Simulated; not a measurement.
## Monolayer SrBr2: surface electronic structure

Aim: the bands that angle-resolved photoemission would see on monolayer SrBr2, and the vacuum level.

Method: DFT, r2SCAN, plane-wave PAW, default files, scalar-relativistic, in the first sound run; inputs show where later runs differ.

## Step 1: The structure

Symmetry: Pnma, No. 62, orthorhombic system. Conventional cell: a = 11.420 Å, b = 4.300 Å, c = 9.200 Å, α = 90.00°, β = 90.00°, γ = 90.00°. Nearest to Sr lie 7 Br at 3.14 to 3.44 Å. Nearest to Br lie 3 Sr at 3.14 to 3.34 Å. Br has 4 Sr at 3.17 to 3.44 Å nearest. Farther neighbours and most contacts between anions are not listed.

As a file:

```cif
data_structure
_symmetry_space_group_name_H-M 'Pnma'
_symmetry_Int_Tables_number 62
_cell_length_a 11.4200
_cell_length_b 4.3000
_cell_length_c 9.2000
_cell_angle_alpha 90.000
_cell_angle_beta 90.000
_cell_angle_gamma 90.000
_cell_volume 451.78
loop_
_atom_site_label
_atom_site_type_symbol
_atom_site_symmetry_multiplicity
_atom_site_Wyckoff_symbol
_atom_site_fract_x
_atom_site_fract_y
_atom_site_fract_z
_atom_site_occupancy
Sr1 Sr 4 c 0.31100 0.25000 0.38900 1
Br1 Br 4 c 0.11400 0.25000 0.65800 1
Br2 Br 4 c 0.60300 0.25000 0.38100 1
```

## Step 2: The crystal that the slab is cut from

The crystal itself, as given and without relaxation, is the reference for what the surface changes.

Contents of input.yaml:

```yaml
crystal:
  lattice:
    - [11.42, 0.0, 0.0]
    - [0.0, 4.3, 0.0]
    - [0.0, 0.0, 9.2]
  atoms:
    - { symbol: Sr, position: [0.311, 0.25, 0.389] }
    - { symbol: Sr, position: [0.689, 0.75, 0.611] }
    - { symbol: Sr, position: [0.189, 0.75, 0.889] }
    - { symbol: Sr, position: [0.811, 0.25, 0.111] }
    - { symbol: Br, position: [0.114, 0.25, 0.658] }
    - { symbol: Br, position: [0.886, 0.75, 0.342] }
    - { symbol: Br, position: [0.386, 0.75, 0.158] }
    - { symbol: Br, position: [0.614, 0.25, 0.842] }
    - { symbol: Br, position: [0.603, 0.25, 0.381] }
    - { symbol: Br, position: [0.397, 0.75, 0.619] }
    - { symbol: Br, position: [0.897, 0.75, 0.881] }
    - { symbol: Br, position: [0.103, 0.25, 0.119] }
kpoints:
  mp_grid: { grid: [4, 6, 4] }
scf:
  occupations: { method: fermi_dirac, width: 0.02 }
  n_extra_bands: 23
hamiltonian:
  xc: r2scan
  pseudopotentials: { kind: paw }
output:
  forces: true
  stress: true
  efg: { contact_densities: true }
  dos:
    projected: true
    de: 0.05
    e_range: [-30, 12]
    nscf_kmesh: { grid: [4, 10, 6] }
```

Command:

```console
> dft run input.yaml --threads 2 --pin off --max-ram 4096MiB --backend cpu --events-out ev --progress --plain --runs-dir out
```

Numbers of over 12 decimals in the logs are rounded to 6 here.

Log:

```text
scf.n_extra_bands = 23 over 48 filled bands (N_el = 96.0): the run solves 71 bands
Sr: output.efg is read without spin–orbit coupling, which moves field gradients at and beside such atoms by some per cent and up to a factor of two; PAW files take it under magnetization.noncollinear and magnetization.spin_orbit
Engine: dft, aarch64-unknown-linux-gnu
Pseudopotentials: kind: paw
Pseudopotential: Sr, paw, valence charge 10, recommended cutoff 500 eV (meta_gga), Sr.paw
Pseudopotential: Br, paw, valence charge 7, recommended cutoff 500 eV (meta_gga), Br.paw
Functional definition: r2SCAN
  parameter k0 = 0.174
  parameter k1 = 0.065
  parameter a1 = 4.9479
  exchange = r2scan_x(k0 = k0, k1 = k1, a1 = a1)
  correlation = r2scan_c
Crystal: 12 atoms, lattice volume = 451.775 Å³
Basis set: ecut = 500 eV, 11451 PW (Γ), exchange–correlation on 360×128×288 points (64 copies of the dense FFT grid, shifted against one another)
Bands: 71, of which v1, the nominal top of the filled ones, is band 48 counted from 1 (47 counted from 0)
Symmetry: 8 space group operations
Space group: Pnma (ITA 62), of the structure as read, at distance tolerance 7.7e-5 Å
k-points: 36 of 96
Non-local potential: Sr, projectors of the file, l = 0: 3, l = 1: 2, l = 2: 2
Non-local potential: Br, projectors of the file, l = 0: 2, l = 1: 2, l = 2: 2
PAW form: soft (Blöchl's): semilocal exchange-correlation on the pseudo side does not see the compensation charge
PAW frozen core: Sr, regenerated for the run's functional (the file was generated under x = pbe(κ = 0.804, μ = 0.219515), c = pbe(β = 0.066725))
PAW frozen core: Br, regenerated for the run's functional (the file was generated under x = pbe(κ = 0.804, μ = 0.219515), c = pbe(β = 0.066725))
PAW one-centre angular grid: Sr, 302 points (default); XC on 160 Gauss nodes
PAW one-centre angular grid: Br, 302 points (default); XC on 160 Gauss nodes
Initial density: superposition of atomic densities (neutral atoms: chi_scale 0, normalization atom), corrected by the library's trained network
Initial wavefunctions: pseudopotential atomic-orbital guess
Functional: x = r2scan, c = r2scan; τ floored in thin density (d = 2e-4 eV/Å³)
SCF iter   1: F=—  HF=-36590.878115 eV  |F-HF|=—  |Δ(HF+E_count)|=         —  Δρ=2.67e-3  dr2=7.36e-2  dr2_τ=3.09e-2  ethr=1.77e-3  ⟨swp⟩=11.5  Hψ=15808  notcnv=0  defer=140
preconditioner: auto → Resta (q_TF=auto, 2.108 Å⁻¹)  ε∞=2.3  [insulator: Δε(μ)=4.285 eV  Ē_g=14.313 eV  σ=0.020 eV  W_gap=1.00  n_scr=74 (ndim 8)  ℏωp=16.4 eV  f_vac=0.093  D(μ)=0.00/eV (n_scr^D=0)  ε∞_Penn≈2.3]
SCF iter   2: F=—  HF=-36591.008562 eV  |F-HF|=—  |Δ(HF+E_count)|=   1.30e-1  Δρ=1.39e-3  dr2=1.39e-2  dr2_τ=9.74e-4  ethr=7.66e-5  ⟨swp⟩=3.2  Hψ=4841  notcnv=0  defer=684
SCF iter   3: F=—  HF=-36591.009043 eV  |F-HF|=—  |Δ(HF+E_count)|=   4.82e-4  Δρ=3.62e-4  dr2=5.14e-4  dr2_τ=7.03e-5  ethr=1.45e-5  ⟨swp⟩=3.1  Hψ=3745  notcnv=0  defer=684
SCF iter   4: F=—  HF=-36591.009279 eV  |F-HF|=—  |Δ(HF+E_count)|=   2.35e-4  Δρ=6.86e-5  dr2=2.54e-5  dr2_τ=8.95e-6  ethr=5.35e-7  ⟨swp⟩=2.0  Hψ=3454  notcnv=0  defer=684
SCF iter   5: F=—  HF=-36591.009501 eV  |F-HF|=—  |Δ(HF+E_count)|=   2.22e-4  Δρ=1.65e-5  dr2=1.17e-6  dr2_τ=2.00e-7  ethr=2.64e-8  ⟨swp⟩=2.0  Hψ=3428  notcnv=0  defer=684
SCF iter   6: F=-36591.009503 eV  HF=-36591.009503 eV  |F-HF|=4.70e-8  |Δ(HF+E_count)|=   1.57e-6  Δρ=3.33e-6  dr2=7.74e-8  dr2_τ=1.06e-8  ethr=1.04e-10  ⟨swp⟩=14.2  Hψ=17345  notcnv=0
SCF 1 converged in 6 iterations: F = -36591.009503 eV  dr2 = 7.74e-8
  greatest PAW one-centre occupation: 0.988 electrons in one spin orbital (limit 2), on the Sr atom at site 3 (counted from 0), in its partial waves of l = 0
NSCF: frozen V_eff on 72 k-points
SCF converged after 6 iterations
Free energy (F): -36591.009503 eV
Harris-Foulkes:  -36591.009503 eV  (|F-HF|=4.70e-8)
Internal energy: -36591.009503 eV  (E = F + TS)
E sigma→0 (E₀):  -36591.009503 eV
Fermi energy:    3.944253 eV
--- Per-component energies (eV) ---
  E_band       = -761.414499
  E_kinetic    = 2045.695815
  E_local      = -5137.147863  (includes V_loc(G=0)·N_el)
  E_nonlocal   = 1362.624509
  E_hartree    = 1381.524684
  E_xc         = -2661.757196
  E_vxc        = -1629.095813  (∫ρ·V_xc dr)
  E_paw        = -29023.736489  (= ΣΔE_a)
  E_vpaw       = -251.406527  (= ΣTr[D̂ρ^β])
  E_aug_tail   = -0.000003  (compensation charges beyond the density's cutoff)
  E_vtau       = 84.862062  (kinetic-family band-sum trace: ∫τ·v_τ [+ j·A + Jᵃ·Aᵃ] dr)
  E_ewald      = -4556.363264
  E_core_change = -1.849696  (= ΣΔE_core)
  E_smearing   = -0.000000  (= −TS)
  E_closure    = -0.000000  (closes the sum)
  Σ components = -36591.009503   (vs F -36591.009503, Δ=0.00e0)
--- Forces (eV/Å), atoms counted from 1 ---
  atom   1  Sr     0.22288710     0.00000000    -0.03563809
  atom   2  Sr    -0.22288710     0.00000000     0.03563809
  atom   3  Sr    -0.22288710     0.00000000    -0.03563809
  atom   4  Sr     0.22288710     0.00000000     0.03563809
  atom   5  Br     0.37126356     0.00000000     0.06216654
  atom   6  Br    -0.37126356     0.00000000    -0.06216654
  atom   7  Br    -0.37126356     0.00000000     0.06216654
  atom   8  Br     0.37126356     0.00000000    -0.06216654
  atom   9  Br     0.22341403     0.00000000     0.14526644
  atom  10  Br    -0.22341403     0.00000000    -0.14526644
  atom  11  Br    -0.22341403     0.00000000     0.14526644
  atom  12  Br     0.22341403     0.00000000    -0.14526644
  max |Σ_I F_I| component: 1.11e-16 eV/Å
--- Stress (GPa, compression-positive) ---
       -2.033353       0.000000       0.000000
        0.000000       0.821480       0.000000
        0.000000       0.000000      -4.744083
  P = ⅓ Tr σ = -1.9853 GPa (-19.853 kbar)
--- PAW observables at the nuclei: V_zz in 10²¹ V/m², potentials from the cell's mean, atoms counted from 1 ---
  atom   1  Sr V_zz =    -4.214106   η = 0.5781   by run symmetry: allowed
            electrostatic potential = -5503.326404 V   contact ρ = 400755.360172 e/Å³
  atom   2  Sr V_zz =    -4.214106   η = 0.5781   by run symmetry: allowed
            electrostatic potential = -5503.326404 V   contact ρ = 400755.360172 e/Å³
  atom   3  Sr V_zz =    -4.214106   η = 0.5781   by run symmetry: allowed
            electrostatic potential = -5503.326404 V   contact ρ = 400755.360172 e/Å³
  atom   4  Sr V_zz =    -4.214106   η = 0.5781   by run symmetry: allowed
            electrostatic potential = -5503.326404 V   contact ρ = 400755.360172 e/Å³
  atom   5  Br V_zz =    +8.607250   η = 0.4009   by run symmetry: allowed
            electrostatic potential = -4905.821653 V   contact ρ = 292996.174337 e/Å³
  atom   6  Br V_zz =    +8.607250   η = 0.4009   by run symmetry: allowed
            electrostatic potential = -4905.821653 V   contact ρ = 292996.174337 e/Å³
  atom   7  Br V_zz =    +8.607250   η = 0.4009   by run symmetry: allowed
            electrostatic potential = -4905.821653 V   contact ρ = 292996.174337 e/Å³
  atom   8  Br V_zz =    +8.607250   η = 0.4009   by run symmetry: allowed
            electrostatic potential = -4905.821653 V   contact ρ = 292996.174337 e/Å³
  atom   9  Br V_zz =    -5.058469   η = 0.8666   by run symmetry: allowed
            electrostatic potential = -4905.551360 V   contact ρ = 292995.761589 e/Å³
  atom  10  Br V_zz =    -5.058469   η = 0.8666   by run symmetry: allowed
            electrostatic potential = -4905.551360 V   contact ρ = 292995.761589 e/Å³
  atom  11  Br V_zz =    -5.058469   η = 0.8666   by run symmetry: allowed
            electrostatic potential = -4905.551360 V   contact ρ = 292995.761589 e/Å³
  atom  12  Br V_zz =    -5.058469   η = 0.8666   by run symmetry: allowed
            electrostatic potential = -4905.551360 V   contact ρ = 292995.761589 e/Å³
--- Band table (eV; the first three rows and the last of 36) ---
  k-point 0: bands = [... 44 lower, 1.5605, 1.6916, 1.7611, 1.8375, 6.0074, 6.5471, 6.8741, 7.1684, ... 19 higher]
  k-point 1: bands = [... 44 lower, 1.5762, 1.7415, 1.7722, 1.8479, 6.3052, 6.6766, 6.8942, 7.1721, ... 19 higher]
  k-point 2: bands = [... 44 lower, 1.6796, 1.6796, 1.8417, 1.8417, 6.8181, 6.8181, 6.9624, 6.9624, ... 19 higher]
  k-point 35: bands = [... 44 lower, 1.4722, 1.4722, 1.4722, 1.4722, 7.3009, 7.3009, 7.3009, 7.3009, ... 19 higher]
```

Wall time 6.1 min (2 threads of Arm Neoverse N1, shared host); peak memory 2.2 GiB; 12 min of CPU time.

Numbers from this step:

| Quantity | Value |
| --- | --- |
| free energy | -36591.0095 eV |
| Fermi energy | 3.944 eV |
| symmetry operations | 8 |
| pressure | -1.985 GPa |
| gap on the k-mesh | 4.159 eV |
| zero of energy | valence-band maximum |
| share of occupied states in no projected shell | 0.0088 of the occupied states in the window |

Recipe: projected DOS times atomic cross section and asymmetry factor (unpolarised light, 90° from the beam), occupied states only, Fermi edge at 77 K, a Lorentzian width of 0.1 eV growing by 0.03 eV per eV of binding energy, and a resolution of 0.35 eV. Curves are cut 10 eV under the photon energy, above any shell that the free atom's threshold puts out of reach, or at the lower edge of the window: 11.2 eV at 21.2 eV, 18.1 eV at 40.8 eV, 18.1 eV at 900 eV, 18.1 eV at 1486.7 eV and 18.1 eV at 5414.7 eV. Matrix elements of the solid and inelastic losses aren't modelled, nor non-dipole terms, which matter above 3 keV.

How the area divides among the shells (%):

```csv
shell,21.2 eV,40.8 eV,900 eV,1486.7 eV,5414.7 eV
Sr 4p,0.0,59.7,40.2,40.2,35.1
Br 4s,0.0,3.9,18.2,20.1,34.2
Br 4p,98.9,35.6,41.1,39.2,30.2
```

(Part 1 of 4 ends here.)

[Logs are printed without paths, hosts, clocks, repeated set-up lines and the standing remarks that a program may print on its own settings, such as how far it seeks lower states.]

[Hosts, paths, dates, database ids (printed as entryN), source tags and the programs' standing remarks are cut or masked in the printed files.]

[Maps of the electrostatic potential energy from the program leave out the sawtooth potential of an applied field or a dipole correction, so their vacuum need not be flat; work functions include it.]
